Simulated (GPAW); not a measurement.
# Absorption, front reflection and interference in a 70 nm 3R-MoS₂ film at 2.169 eV

## What is wanted

A photodetector or absorber made from a thin MoS₂ film needs three design numbers: how deep the light reaches, what share of it the film absorbs, and which coating would remove the loss at the front face. The crystal here is the 3R polytype, a stack of layers taken to lie parallel to the substrate. At normal incidence the field lies in the layer plane, where the threefold axis makes the response isotropic, so a single complex dielectric function $\varepsilon=\varepsilon_1+i\varepsilon_2$ is enough.

The quick estimate adds the intensities of all passes through the film. This is justified when the phase between successive passes is scrambled. A smooth film thinner than a wavelength doesn't scramble it, so the amplitudes are added as well and the two answers compared. The substrate is treated as transparent and infinitely thick.

| quantity | symbol | value | unit | origin |
| --- | --- | --- | --- | --- |
| origin of the cell | $\text{cell}$ | measured (diffraction) | – | structure |
| k-point mesh of the calculation | $\mathbf{k}$ | 18×18×18 | – | setting of the run |
| Lorentzian broadening of the spectrum | $\eta$ | 0.1 | eV | setting of the run |
| least direct gap | $E_g^{dir}$ | 1.693 | eV | computed [1] |
| photon energy | $E$ | 2.169 | eV | chosen condition |
| ε₁ at that energy | $\varepsilon_1$ | 23.55 | – | computed [2] |
| ε₂ at that energy | $\varepsilon_2$ | 7.519 | – | computed [2] |
| film thickness | $d$ | 70 | nm | chosen condition |
| refractive index of the substrate | $n_s$ | 1.45 | – | chosen condition |

[1] Computed: GPAW 26.7.0, DFT, LDA, plane-wave PAW (GPAW data sets), scalar-relativistic, bands on a dense mesh at fixed density.

[2] Computed: GPAW 26.7.0, DFT, LDA, plane-wave PAW (GPAW data sets), scalar-relativistic, linear-response TDDFT, optical limit.

Constants: $hc$ = 1239.8 eV nm.

The photon energy lies 0.476 eV above the computed direct gap.

## Optical constants and absorption depth

The wavelength in vacuum is

$$\lambda=\frac{hc}{E}=\frac{1239.8\ \text{eV nm}}{2.169\ \text{eV}}=571.6\ \text{nm}.$$

A plane wave in the film has the complex index $N=n+i\kappa=\sqrt{\varepsilon}$. Squaring gives $n^2-\kappa^2=\varepsilon_1$ and $2n\kappa=\varepsilon_2$, while $n^2+\kappa^2=|\varepsilon|$. Hence

$$|\varepsilon|=\sqrt{23.55^2+7.519^2}=24.72,$$

$$n=\sqrt{\frac{|\varepsilon|+\varepsilon_1}{2}}=\sqrt{\frac{24.72+23.55}{2}}=4.913,$$

$$\kappa=\frac{\varepsilon_2}{2n}=\frac{7.519}{2\times4.913}=0.7652.$$

The field falls as $e^{-2\pi\kappa z/\lambda}$ and the intensity as its square, $e^{-\alpha z}$, with

$$\alpha=\frac{4\pi\kappa}{\lambda}=\frac{4\pi\times0.7652}{571.6\ \text{nm}}\times10^{7}\ \frac{\text{nm}}{\text{cm}}=1.68\times10^{5}\ \text{cm}^{-1}.$$

The absorption depth $1/\alpha$ is about 60 nm, slightly less than the film thickness. One pass transmits

$$\tau=e^{-\alpha d}=\exp\left(-1.68\times10^{5}\ \text{cm}^{-1}\times70\times10^{-7}\ \text{cm}\right)=0.309.$$

## Absorbed share by ray optics

Fresnel's formula at normal incidence gives the reflectivities of the front and back faces:

$$R_1=\frac{(n-1)^2+\kappa^2}{(n+1)^2+\kappa^2}=\frac{15.90}{35.55}=0.447,$$

$$R_2=\frac{(n-n_s)^2+\kappa^2}{(n+n_s)^2+\kappa^2}=\frac{12.58}{41.07}=0.306.$$

A single pass absorbs

$$A_1=(1-R_1)(1-\tau)=(1-0.447)(1-0.309)=0.382.$$

Light reflected at the back is absorbed again on its way forward, which adds the factor $1+R_2\tau$. Each full round trip multiplies the remaining intensity by $R_1R_2\tau^2$, and the geometric series gives

$$A=\frac{(1-R_1)(1-\tau)(1+R_2\tau)}{1-R_1R_2\tau^2}=\frac{0.4183}{0.9869}=0.424.$$

Treating the two directions of travel as independent energy flows inside an absorbing film is itself an approximation, acceptable for $\kappa\ll n$.

## The same film with amplitudes added

If the phases are kept, the same series is summed with amplitudes. With $r_1$ and $r_2$ for the two faces and $p=e^{4\pi iNd/\lambda}$ for one round trip, Airy's result is

$$r=\frac{r_1+r_2p}{1+r_1r_2p},\qquad R=|r|^2,\qquad T=\frac{n_s|t_1t_2|^2|p|}{|1+r_1r_2p|^2},$$

where $t_1=1+r_1$ and $t_2=1+r_2$. In the last row of the table the two columns hold the real quantities $R$ and $T$, in that order.

amplitudes for the coherent sum: r = (r₁ + r₂p)/(1 + r₁r₂p), with R = ∣r∣², T = n_s∣t₁t₂∣²∣p∣/∣1 + r₁r₂p∣², t₁ = 1 + r₁, t₂ = 1 + r₂ (from n, κ, d and λ above):

| quantity | real part | imaginary part |
| --- | --- | --- |
| r₁ = (1 − N)/(1 + N) | −0.667 | −0.0431 |
| r₂ = (N − n_s)/(N + n_s) | 0.551 | 0.0540 |
| p = exp(4πiNd/λ) | 0.0890 | 0.295 |
| R and T of the film | 0.425 | 0.123 |

The absorbed share is what remains:

$$1-R-T=1-0.425-0.123=0.452.$$

The phase is set by the optical thickness in half wavelengths,

$$\frac{2nd}{\lambda}=\frac{2\times4.913\times70}{571.6}=1.20.$$

Because $r_1$ is negative and $r_2$ positive, the reflections from the two faces oppose each other at 1 and reinforce each other at 1.5. This film lies between the two, slightly on the opposing side.

## The quarter-wave coating

For a lossless layer of index $n_c$, a quarter wavelength thick, the round-trip factor is $-1$. Airy's formula applied to this layer on a thick crystal then reduces to

$$r_c=\frac{N-n_c^2}{N+n_c^2}.$$

With weak absorption this vanishes for $n_c=\sqrt n$:

$$n_c=\sqrt{4.913}=2.22,\qquad d_c=\frac{\lambda}{4n_c}=\frac{571.6\ \text{nm}}{4\times2.22}=64.4\ \text{nm}.$$

The finite $\kappa$ leaves a reflectivity of about $(\kappa/2n)^2$, below one percent. The coating cancels the front reflection only. Light returned from the back face, of order $R_2\tau^2\approx0.03$, still reaches the front. Its amplitude, about 0.17, combines with the residual front amplitude $\kappa/2n\approx0.08$, so the coated film reflects between about one and six percent, depending on their relative phase. At 70 nm the two nearly oppose each other, and the reflectance is about one percent.

## Doubt in the optical constants

The constants are computed for independent particles on LDA bands. This places the gap too low and omits the excitons that dominate the direct edge of MoS₂. The scalar-relativistic treatment also omits the spin-orbit splitting of the valence band, which divides that edge into two peaks. Phonon-assisted absorption across the indirect gap is left out too, but it is weak beside direct transitions at this energy.

An error of 30% in $\alpha$ is a reasonable allowance. The single-pass share changes by $(1-R_1)\,\tau\,\alpha d\approx0.2$ times the relative change in $\alpha$, hence by about 0.06. Ellipsometry on the actual film, with its thickness measured independently, would remove most of this doubt. On the computational side, the next step is a quasiparticle band structure with spin-orbit coupling and the electron–hole interaction.

## What interference changes

| step | symbol | value | unit |
| --- | --- | --- | --- |
| wavelength | $\lambda$ | 571.6 | nm |
| modulus of ε | $∣\varepsilon∣$ | 24.72 | – |
| refractive index | $n$ | 4.913 | – |
| extinction coefficient | $\kappa$ | 0.7652 | – |
| absorption coefficient | $\alpha$ | 1.68×10⁵ | 1/cm |
| transmission of one pass | $\tau$ | 0.309 | – |
| reflectivity of the front face | $R_1$ | 0.447 | – |
| reflectivity of the back face | $R_2$ | 0.306 | – |
| absorbed share, single pass | $A_1$ | 0.382 | – |
| absorbed share, all passes added as intensities | $A$ | 0.424 | – |
| index of the ideal coating | $n_c$ | 2.22 | – |
| its thickness | $d_c$ | 64.4 | nm |
| optical thickness of the film in half wavelengths | $2nd/\lambda$ | 1.20 | – |

The reference below is the coherent solution for the same film with the same constants. It therefore tests the adding of intensities, not the description of MoS₂.

| quantity | by hand | reference | unit | hand value less reference |
| --- | --- | --- | --- | --- |
| absorbed share, all passes | 0.424 | 0.452 (a) | – | −0.028 (−6.2 %) |
| absorbed share, single pass | 0.382 | 0.452 (a) | – | −0.0700 (−15.5 %) |
| front-face reflectivity, against the reflectance of the whole film | 0.447 | 0.425 (a) | – | +0.022 (+5.2 %) |

(a) Exact coherent solution for the same film (Airy's formula with the complex index).

Adding intensities gives an absorbed share 0.028 too low, or 6.2%. The cause can be shown from the reflectance. In ray optics, light returning from the back can only add to $R_1$, by about $(1-R_1)^2R_2\tau^2\approx0.01$, which brings the total to about 0.46. The coherent film reflects 0.425, because the returning wave partly opposes the front reflection. The difference of about 0.03 accounts for the miss. The single-pass estimate is lower by a further 0.042 because it ignores the back face. The last row of the comparison sets one face against a whole film, so its difference is not an error of Fresnel's formula.

The small miss belongs to this thickness. If only the phase of $p$ is varied, the reflectance runs from about $[(0.67-0.17)/(1-0.11)]^2\approx0.3$ to about $[(0.67+0.17)/(1+0.11)]^2\approx0.6$. The transmittance falls by about 0.06 over the same range, so the absorbed share changes by about 0.2. Going from one extreme to the other takes only about 30 nm of film. The ray result becomes appropriate when the optical thickness $nd$ varies by half a wavelength or more across the illuminated spot, so that a full fringe is averaged.

An error of 10% in $n$ would shift the optical thickness by about a quarter of the distance between the extremes and change the reflectivities of both faces as well. With $\kappa$ kept, Airy's formula then changes the absorbed share by nearly 0.1. Together with the doubt in $\alpha$, this makes the design value for a smooth film 0.45, uncertain by about 0.1. At 70 nm the interference correction is smaller than the doubt in the optical constants; at a thickness near either extreme it would be comparable with it.

Measured cost of this study's runs, whether or not they are used above (GPAW, LDA, MoS2, 3 atoms, cutoff 450 eV), all on 1 thread of Intel Xeon 6975P-C (Granite Rapids), shared host:

| run | k-mesh | local-field cutoff | wall time |
| --- | --- | --- | --- |
| SCF | 8×8×8 | – | 26 s |
| states at fixed density | 18×18×18 | – | 9.7 min |
| dielectric function | 18×18×18 | 80 eV | 2.4 min |

Each time is that of one step. Some steps read the files of earlier runs, which need not all be listed here.

[Starting structures of one or more of these runs were taken from the Crystallography Open Database.]
